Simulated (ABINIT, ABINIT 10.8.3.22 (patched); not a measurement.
# A GW run on Be2C (Fm-3m) in ABINIT, with inputs changed

A base run on Be2C (Fm-3m), then changed inputs.

Method: PBE and many-body steps on it, plane waves, in ABINIT 10.8.3.22 (patched build).

The database entry behind the starting cell differs from later determinations by our own check (0.1 to 0.3 % short, probably kX units), so it need not match the best structure at ambient conditions.

### Step 1. Starting point

Symmetry: Fm-3m, No. 225, cubic system. The conventional cell has a = 4.330 Å, b = 4.330 Å, c = 4.330 Å, α = 90.00°, β = 90.00°, γ = 90.00°. Nearest to Be lie 4 C at 1.87 Å. C has 8 Be at 1.87 Å nearest. Farther neighbours are not listed.

The cell and positions come from the Crystallography Open Database and are kept as given unless a step says otherwise.

### Step 2. Screening, 4×4×4 mesh, 18 bands, screening to 108.8 eV

This step: ABINIT 10.8.3.22 (patched build); RPA screening on PBE, plane waves, norm-conserving pseudopotentials.

The RPA dielectric matrix is built and inverted for each q.

run.abi

```
acell 3*1.0 Angstrom
rprim 
  -0.000000000000 2.165000000000 2.165000000000
  2.165000000000 0.000000000000 2.165000000000
  2.165000000000 2.165000000000 -0.000000000000
ntypat 2
znucl 4 6
natom 3
typat 1 1 2
xred 
  0.250000000000 0.250000000000 0.250000000000
  0.750000000000 0.750000000000 0.750000000000
  0.000000000000 0.000000000000 0.000000000000
pp_dirpath "pseudos"
pseudos "Be.upf, C.upf"
ecut 38
ngkpt 4 4 4
nshiftk 1
shiftk 0 0 0
kptopt 1
chksymbreak 0
istwfk *1
occopt 1
irdwfk 1
optdriver 3
nband 18
ecuteps 4
inclvkb 2
awtr 1
symchi 1
indata_prefix "in"
outdata_prefix "out"
tmpdata_prefix "tmp"
```

Started as:

```sh
$ abinit run.abi > log
```

Output:

```text
.Version 10.8.3.22 of ABINIT. v10.8.2 released Aug 2026.

 Symmetries : space group Fm -3 m (#225); Bravais cF (face-center cubic)
[... echo of the input left out ...]
== DATASET  1 ==================================================================
-   mpi_nproc: 1, omp_nthreads: -1 (-1 if OMP is not activated)

--- !DatasetInfo
iteration_state: {dtset: 1, }
dimensions: {natom: 3, nkpt: 8, mband: 18, nsppol: 1, nspinor: 1, nspden: 1, mpw: 1540, }
cutoff_energies: {ecut:  38.0, pawecutdg:  -1.0, }
electrons: {nelect:   1.20000000E+01, charge:   0.00000000E+00, occopt:   1.00000000E+00, tsmear:   1.00000000E-02, }

 SCREENING: Calculation of the susceptibility and dielectric matrices

 Based on a program developped by R.W. Godby, V. Olevano, G. Onida, and L. Reining.
 Incorporated in ABINIT by V. Olevano, G.-M. Rignanese, and M. Torrent.
.Using double precision arithmetic ; gwpc =  8

[... cell and pseudopotentials left out ...]
--------------------------------------------------------------------------------

 ==== K-mesh for the wavefunctions ====
 Number of points in the irreducible wedge :     8
[... list of points left out ...]
 Together with 48 symmetry operations and time-reversal symmetry
 yields    64 points in the full Brillouin Zone.

 ==== Q-mesh for the screening function ====
 Number of points in the irreducible wedge :     8
[... list of points left out ...]
 Together with 48 symmetry operations and time-reversal symmetry
 yields    64 points in the full Brillouin Zone.

 setmesh: FFT mesh size selected  =    24x   24x   24
          total number of points  =        13824

 vcoul_init : cutoff-mode = AUXILIARY_FUNCTION
 q-points for optical limit:   1
     1)      0.000010    0.000020    0.000030

- screening: taking advantage of time-reversal symmetry
- Maximum band index for partially occupied states nbvw = 6
- Remaining bands to be divided among processors   nbcw = 12
- Number of bands treated by each node ~12

 Number of electrons calculated from density =   12.0000; Expected =   12.0000
 average of density, n =  0.087616
 r_s =    1.3967
 omega_plasma =   28.5526 [eV]

 calculating chi0 at frequencies [eV] :
  1    0.000000E+00    0.000000E+00
  2    0.000000E+00    2.855263E+01

--------------------------------------------------------------------------------
  q-point number  1        q = ( 0.000000, 0.000000, 0.000000) [r.l.u.]
--------------------------------------------------------------------------------
[... chi0 elements left out ...]
 For q-point:  0.000010 0.000020 0.000030
  dielectric constant =   8.2277
  dielectric constant without local fields =   8.9992

  Average fulfillment of the sum rule on Im[epsilon] for q-point    1 :     26.57  [%]
[... wings left out ...]
  q-point number  2        q = ( 0.250000, 0.000000, 0.000000) [r.l.u.]
--------------------------------------------------------------------------------
[... chi0 elements left out ...]
  Average fulfillment of the sum rule on Im[epsilon] for q-point    2 :     58.61  [%]

 [... 6 further q-points ...]
```

It took 3 s on 1 MPI rank of Arm Neoverse V2, shared host; peak memory 0.1 GiB.

Numbers from this step:

| Item | Value |
| --- | --- |
| ε∞ with local fields, on this mesh, along the program's q direction | 8.228 |
| the same without local fields | 8.999 |
| plasma frequency | 28.55 eV |
| plane waves in the screening matrix | 59 |

Local fields lower ε∞ by 9 %. On a Γ-centred mesh this coarse the value itself is usually too large, while a short band sum pulls it down.

### Step 3. Base

The self-energy is evaluated for the states that the input lists, and the levels follow from it, in one-shot runs by the linearised quasiparticle equation.

This step: G0W0 on PBE, plane waves, norm-conserving pseudopotentials.

run.abi: that of step 2 with these lines changed.

```diff
@@ -24,8 +24,17 @@
 irdwfk 1
-optdriver 3
+optdriver 4
 nband 18
+gwcalctyp 0
+ecutsigx 38
+symsigma 1
+nkptgw 2
+kptgw 
+  0.0000000000 0.0000000000 0.0000000000
+  0.5000000000 0.5000000000 0.0000000000
+bdgw 
+  4 9
+  5 8
 ecuteps 4
-inclvkb 2
-awtr 1
-symchi 1
+irdscr 1
+ppmodel 1
 indata_prefix "in"
```

Started as:

```sh
$ abinit run.abi > log
```

Output:

```text
.Version 10.8.3.22 of ABINIT. v10.8.2 released Aug 2026.

 Symmetries : space group Fm -3 m (#225); Bravais cF (face-center cubic)
[... echo of the input left out ...]
== DATASET  1 ==================================================================
-   mpi_nproc: 1, omp_nthreads: -1 (-1 if OMP is not activated)

--- !DatasetInfo
iteration_state: {dtset: 1, }
dimensions: {natom: 3, nkpt: 8, mband: 18, nsppol: 1, nspinor: 1, nspden: 1, mpw: 1540, }
cutoff_energies: {ecut:  38.0, pawecutdg:  -1.0, }
electrons: {nelect:   1.20000000E+01, charge:   0.00000000E+00, occopt:   1.00000000E+00, tsmear:   1.00000000E-02, }

 SIGMA: Calculation of the GW corrections

 Based on a program developped by R.W. Godby, V. Olevano, G. Onida, and L. Reining.
 Incorporated in ABINIT by V. Olevano, G.-M. Rignanese, and M. Torrent.
.Using double precision arithmetic ; gwpc =  8

[... cell and pseudopotentials left out ...]
--------------------------------------------------------------------------------

 ==== K-mesh for the wavefunctions ====
 Number of points in the irreducible wedge :     8
[... list of points left out ...]
 Together with 48 symmetry operations and time-reversal symmetry
 yields    64 points in the full Brillouin Zone.

 ==== Q-mesh for screening function ====
 Number of points in the irreducible wedge :     8
[... list of points left out ...]
 Together with 48 symmetry operations and time-reversal symmetry
 yields    64 points in the full Brillouin Zone.

 vcoul_init : cutoff-mode = AUXILIARY_FUNCTION
 q-points for optical limit:   1
     1)      0.000010    0.000020    0.000030
 setmesh: FFT mesh size selected  =    36x   36x   36
          total number of points  =        46656

 Number of electrons calculated from density =   12.0000; Expected =   12.0000
 average of density, n =  0.087616
 r_s =    1.3967
 omega_plasma =   28.5526 [eV]

 === KS Band Gaps ===
  >>>> For spin  1
   Minimum direct gap =   4.1717 [eV], located at k-point      :   0.0000  0.0000  0.0000
   Fundamental gap    =   1.1744 [eV], Top of valence bands at :   0.0000  0.0000  0.0000
                                       Bottom of conduction at :   0.5000  0.5000  0.0000
 SIGMA fundamental parameters:
 PLASMON POLE MODEL  1
 number of plane-waves for SigmaX                 1471
 number of plane-waves for SigmaC and W             59
 number of plane-waves for wavefunctions          1471
 number of bands                                    18
 number of independent spin polarizations            1
 number of spinorial components                      1
 number of k-points in IBZ                           8
 number of q-points in IBZ                           8
 number of symmetry operations                      48
 number of k-points in BZ                           64
 number of q-points in BZ                           64
 number of frequencies for dSigma/dE                 9
 frequency step for dSigma/dE [eV]                0.25
 number of omega for Sigma on real axis              0
 max omega for Sigma on real axis  [eV]           0.00
 zcut for avoiding poles [eV]                     0.10

 EPSILON^-1 parameters (SCR file):
 dimension of the eps^-1 matrix on file             59
 dimension of the eps^-1 matrix used                59
 number of plane-waves for wavefunctions          1471
 number of bands                                    18
 number of q-points in IBZ                           8
 number of frequencies                               2
 number of real frequencies                          1
 number of imag frequencies                          1

 matrix elements of self-energy operator (all in [eV])

 Perturbative Calculation

--- !SelfEnergy_ee
iteration_state: {dtset: 1, }
kpoint     : [   0.000,    0.000,    0.000, ]
spin       : 1
KS_gap     :    4.172
QP_gap     :    5.150
Delta_QP_KS:    0.978
data: !SigmaeeData |
     Band     E0 <VxcDFT>   SigX SigC(E0)      Z dSigC/dE  Sig(E)    E-E0       E
        4   8.015 -15.028 -17.183   2.732   0.810  -0.234 -14.561   0.467   8.482
        5   8.015 -15.028 -17.183   2.732   0.810  -0.234 -14.561   0.467   8.482
        6   8.015 -15.028 -17.183   2.732   0.810  -0.234 -14.561   0.467   8.482
        7  12.187 -11.931  -6.659  -3.534   0.832  -0.202 -10.486   1.445  13.632
        8  12.187 -11.931  -6.659  -3.534   0.832  -0.202 -10.486   1.445  13.632
        9  12.187 -11.931  -6.659  -3.534   0.832  -0.202 -10.486   1.445  13.632

--- !SelfEnergy_ee
iteration_state: {dtset: 1, }
kpoint     : [   0.500,    0.500,    0.000, ]
spin       : 1
KS_gap     :    5.895
QP_gap     :    6.879
Delta_QP_KS:    0.983
data: !SigmaeeData |
     Band     E0 <VxcDFT>   SigX SigC(E0)      Z dSigC/dE  Sig(E)    E-E0       E
        5   3.294 -13.356 -17.222   3.749   0.793  -0.261 -13.449  -0.093   3.201
        6   3.294 -13.356 -17.222   3.749   0.793  -0.261 -13.449  -0.093   3.201
        7   9.189 -11.110  -6.719  -3.320   0.831  -0.203 -10.220   0.890  10.079
        8  13.803 -12.523  -6.887  -3.969   0.825  -0.212 -11.147   1.376  15.179

== END DATASET(S) ==============================================================
================================================================================

 -outvars: echo values of variables after computation  --------
           etotal      0.0000000000E+00
            nband          18
             nkpt           8
          spgroup         225
 [... the other variables as echoed above ...]

 Calculation completed.
```

Elapsed: 2.1 s, on 1 MPI rank; peak memory 0.12 GiB.

This step gave:

| Property | Result |
| --- | --- |
| G0W0 gap on the points computed | 1.597 eV |
| starting gap on the mesh | 1.174 eV |
| k of the valence top | 0, 0, 0 |
| k of the conduction bottom | 0.5, 0.5, 0 |
| Z at the valence top | 0.81 |
| Z at the conduction bottom | 0.831 |
| least direct G0W0 gap on the computed points | 5.15 eV |

The gap on the mesh goes from 1.17 eV to 1.60 eV, a correction of +0.42 eV.

### Step 4. Scissors in G

run.abi: that of step 3 with these lines changed.

```diff
@@ -39,2 +39,3 @@
 ppmodel 1
+mbpt_sciss 1.0 eV
 indata_prefix "in"
```

Started as:

```sh
$ abinit run.abi > log
```

Output:

```text
.Version 10.8.3.22 of ABINIT. v10.8.2 released Aug 2026.

 Symmetries : space group Fm -3 m (#225); Bravais cF (face-center cubic)
[... echo of the input left out ...]
== DATASET  1 ==================================================================
-   mpi_nproc: 1, omp_nthreads: -1 (-1 if OMP is not activated)

--- !DatasetInfo
iteration_state: {dtset: 1, }
dimensions: {natom: 3, nkpt: 8, mband: 18, nsppol: 1, nspinor: 1, nspden: 1, mpw: 1540, }
cutoff_energies: {ecut:  38.0, pawecutdg:  -1.0, }
electrons: {nelect:   1.20000000E+01, charge:   0.00000000E+00, occopt:   1.00000000E+00, tsmear:   1.00000000E-02, }

 SIGMA: Calculation of the GW corrections

 Based on a program developped by R.W. Godby, V. Olevano, G. Onida, and L. Reining.
 Incorporated in ABINIT by V. Olevano, G.-M. Rignanese, and M. Torrent.
.Using double precision arithmetic ; gwpc =  8

[... cell and pseudopotentials left out ...]
--------------------------------------------------------------------------------

 ==== K-mesh for the wavefunctions ====
 Number of points in the irreducible wedge :     8
[... list of points left out ...]
 Together with 48 symmetry operations and time-reversal symmetry
 yields    64 points in the full Brillouin Zone.

 ==== Q-mesh for screening function ====
 Number of points in the irreducible wedge :     8
[... list of points left out ...]
 Together with 48 symmetry operations and time-reversal symmetry
 yields    64 points in the full Brillouin Zone.

 vcoul_init : cutoff-mode = AUXILIARY_FUNCTION
 q-points for optical limit:   1
     1)      0.000010    0.000020    0.000030
 setmesh: FFT mesh size selected  =    36x   36x   36
          total number of points  =        46656

 Number of electrons calculated from density =   12.0000; Expected =   12.0000
[...]
max omega for Sigma on real axis  [eV]           0.00
 zcut for avoiding poles [eV]                     0.10
 scissor energy [eV]                              1.00

 EPSILON^-1 parameters (SCR file):
 dimension of the eps^-1 matrix on file             59
 dimension of the eps^-1 matrix used                59
 number of plane-waves for wavefunctions          1471
 number of bands                                    18
 number of q-points in IBZ                           8
 number of frequencies                               2
 number of real frequencies                          1
 number of imag frequencies                          1

 matrix elements of self-energy operator (all in [eV])

 Perturbative Calculation

--- !SelfEnergy_ee
iteration_state: {dtset: 1, }
kpoint     : [   0.000,    0.000,    0.000, ]
spin       : 1
KS_gap     :    4.172
QP_gap     :    5.247
Delta_QP_KS:    1.076
data: !SigmaeeData |
     Band     E0 <VxcDFT>   SigX SigC(E0)      Z dSigC/dE  Sig(E)    E-E0       E
        4   8.015 -15.028 -17.183   2.786   0.812  -0.231 -14.516   0.513   8.528
        5   8.015 -15.028 -17.183   2.786   0.812  -0.231 -14.516   0.513   8.528
        6   8.015 -15.028 -17.183   2.786   0.812  -0.231 -14.516   0.513   8.528
[...]
--- !SelfEnergy_ee
iteration_state: {dtset: 1, }
kpoint     : [   0.500,    0.500,    0.000, ]
spin       : 1
KS_gap     :    5.895
QP_gap     :    6.986
Delta_QP_KS:    1.090
data: !SigmaeeData |
     Band     E0 <VxcDFT>   SigX SigC(E0)      Z dSigC/dE  Sig(E)    E-E0       E
[...]
7   9.189 -11.110  -6.719  -3.357   0.833  -0.200 -10.082   1.028  10.217
        8  13.803 -12.523  -6.887  -3.994   0.826  -0.210 -10.992   1.531  15.334

== END DATASET(S) ==============================================================
================================================================================

 -outvars: echo values of variables after computation  --------
           etotal      0.0000000000E+00
            nband          18
             nkpt           8
          spgroup         225
 [... the other variables as echoed above ...]

 Calculation completed.
```

It took 2.1 s on 1 MPI rank; peak memory 0.12 GiB.

Numbers from this step:

```yaml
g0w0_gap_on_the_points_computed: 1.689 eV
starting_gap_on_the_mesh: 1.174 eV
k_of_the_valence_top: 0, 0, 0
k_of_the_conduction_bottom: 0.5, 0.5, 0
z_at_the_valence_top: 0.812
z_at_the_conduction_bottom: 0.833
least_direct_g0w0_gap_on_the_computed_points: 5.247 eV
```

### Step 5. Fewer bands in the self-energy

run.abi: that of step 4 with these lines changed.

```diff
@@ -25,3 +25,3 @@
 optdriver 4
-nband 18
+nband 16
 gwcalctyp 0
@@ -39,3 +39,2 @@
 ppmodel 1
-mbpt_sciss 1.0 eV
 indata_prefix "in"
```

Started as:

```sh
$ abinit run.abi > log
```

Output:

```text
.Version 10.8.3.22 of ABINIT. v10.8.2 released Aug 2026.

 Symmetries : space group Fm -3 m (#225); Bravais cF (face-center cubic)
[... echo of the input left out ...]
== DATASET  1 ==================================================================
-   mpi_nproc: 1, omp_nthreads: -1 (-1 if OMP is not activated)

--- !DatasetInfo
iteration_state: {dtset: 1, }
dimensions: {natom: 3, nkpt: 8, mband: 16, nsppol: 1, nspinor: 1, nspden: 1, mpw: 1540, }
cutoff_energies: {ecut:  38.0, pawecutdg:  -1.0, }
electrons: {nelect:   1.20000000E+01, charge:   0.00000000E+00, occopt:   1.00000000E+00, tsmear:   1.00000000E-02, }

 SIGMA: Calculation of the GW corrections

 Based on a program developped by R.W. Godby, V. Olevano, G. Onida, and L. Reining.
 Incorporated in ABINIT by V. Olevano, G.-M. Rignanese, and M. Torrent.
.Using double precision arithmetic ; gwpc =  8

[... cell and pseudopotentials left out ...]
--------------------------------------------------------------------------------

 ==== K-mesh for the wavefunctions ====
 Number of points in the irreducible wedge :     8
[... list of points left out ...]
 Together with 48 symmetry operations and time-reversal symmetry
 yields    64 points in the full Brillouin Zone.

 ==== Q-mesh for screening function ====
 Number of points in the irreducible wedge :     8
[... list of points left out ...]
 Together with 48 symmetry operations and time-reversal symmetry
 yields    64 points in the full Brillouin Zone.

 vcoul_init : cutoff-mode = AUXILIARY_FUNCTION
 q-points for optical limit:   1
     1)      0.000010    0.000020    0.000030
 setmesh: FFT mesh size selected  =    36x   36x   36
          total number of points  =        46656

 Number of electrons calculated from density =   12.0000; Expected =   12.0000
[...]
number of omega for Sigma on real axis              0
 max omega for Sigma on real axis  [eV]           0.00
 zcut for avoiding poles [eV]                     0.10

 EPSILON^-1 parameters (SCR file):
 dimension of the eps^-1 matrix on file             59
 dimension of the eps^-1 matrix used                59
 number of plane-waves for wavefunctions          1471
 number of bands                                    18
 number of q-points in IBZ                           8
 number of frequencies                               2
 number of real frequencies                          1
 number of imag frequencies                          1

 matrix elements of self-energy operator (all in [eV])

 Perturbative Calculation

--- !SelfEnergy_ee
iteration_state: {dtset: 1, }
kpoint     : [   0.000,    0.000,    0.000, ]
spin       : 1
KS_gap     :    4.172
QP_gap     :    5.159
Delta_QP_KS:    0.987
data: !SigmaeeData |
     Band     E0 <VxcDFT>   SigX SigC(E0)      Z dSigC/dE  Sig(E)    E-E0       E
        4   8.015 -15.028 -17.183   2.860   0.812  -0.232 -14.456   0.572   8.587
        5   8.015 -15.028 -17.183   2.860   0.812  -0.232 -14.456   0.572   8.587
        6   8.015 -15.028 -17.183   2.860   0.812  -0.232 -14.456   0.572   8.587
[...]
--- !SelfEnergy_ee
iteration_state: {dtset: 1, }
kpoint     : [   0.500,    0.500,    0.000, ]
spin       : 1
KS_gap     :    5.895
QP_gap     :    6.893
Delta_QP_KS:    0.998
data: !SigmaeeData |
     Band     E0 <VxcDFT>   SigX SigC(E0)      Z dSigC/dE  Sig(E)    E-E0       E
[...]
7   9.189 -11.110  -6.719  -3.211   0.833  -0.201 -10.127   0.983  10.172
        8  13.803 -12.523  -6.887  -3.877   0.827  -0.210 -11.068   1.455  15.257

== END DATASET(S) ==============================================================
================================================================================

 -outvars: echo values of variables after computation  --------
           etotal      0.0000000000E+00
            nband          16
             nkpt           8
          spgroup         225
 [... the other variables as echoed above ...]

 Calculation completed.
```

Wall time 2 s (1 MPI rank); peak memory 0.12 GiB.

This step gave:

| Item | Value |
| --- | --- |
| G0W0 gap on the points computed | 1.585 eV |
| starting gap on the mesh | 1.174 eV |
| k of the valence top | 0, 0, 0 |
| k of the conduction bottom | 0.5, 0.5, 0 |
| Z at the valence top | 0.812 |
| Z at the conduction bottom | 0.833 |
| least direct G0W0 gap on the computed points | 5.159 eV |

(Part 1 of 2 ends here.)

[Paths, hosts, dates, memory and timing lines, banners, echoed tables and standing remarks are left out of the program output.]

[Logs are printed without paths, hosts, clocks, repeated set-up lines and the standing remarks that a program may print on its own settings, such as how far it seeks lower states.]

[Runs of the session that timed out or met a known fault of the program may be left out.]

[Hosts, paths, dates, database ids (printed as entryN), source tags and the programs' standing remarks are cut or masked in the printed files.]

[G0W0 gaps are taken among the corrected bands and points alone; a level outside them can change the order at an edge.]

[Where the unnamed code stands beside ABINIT at settings called matched, ABINIT's density can come from a denser mesh and the files from another edition; pairs whose starting gaps differed by over 0.03 eV were left out, so agreement reads better than it is.]
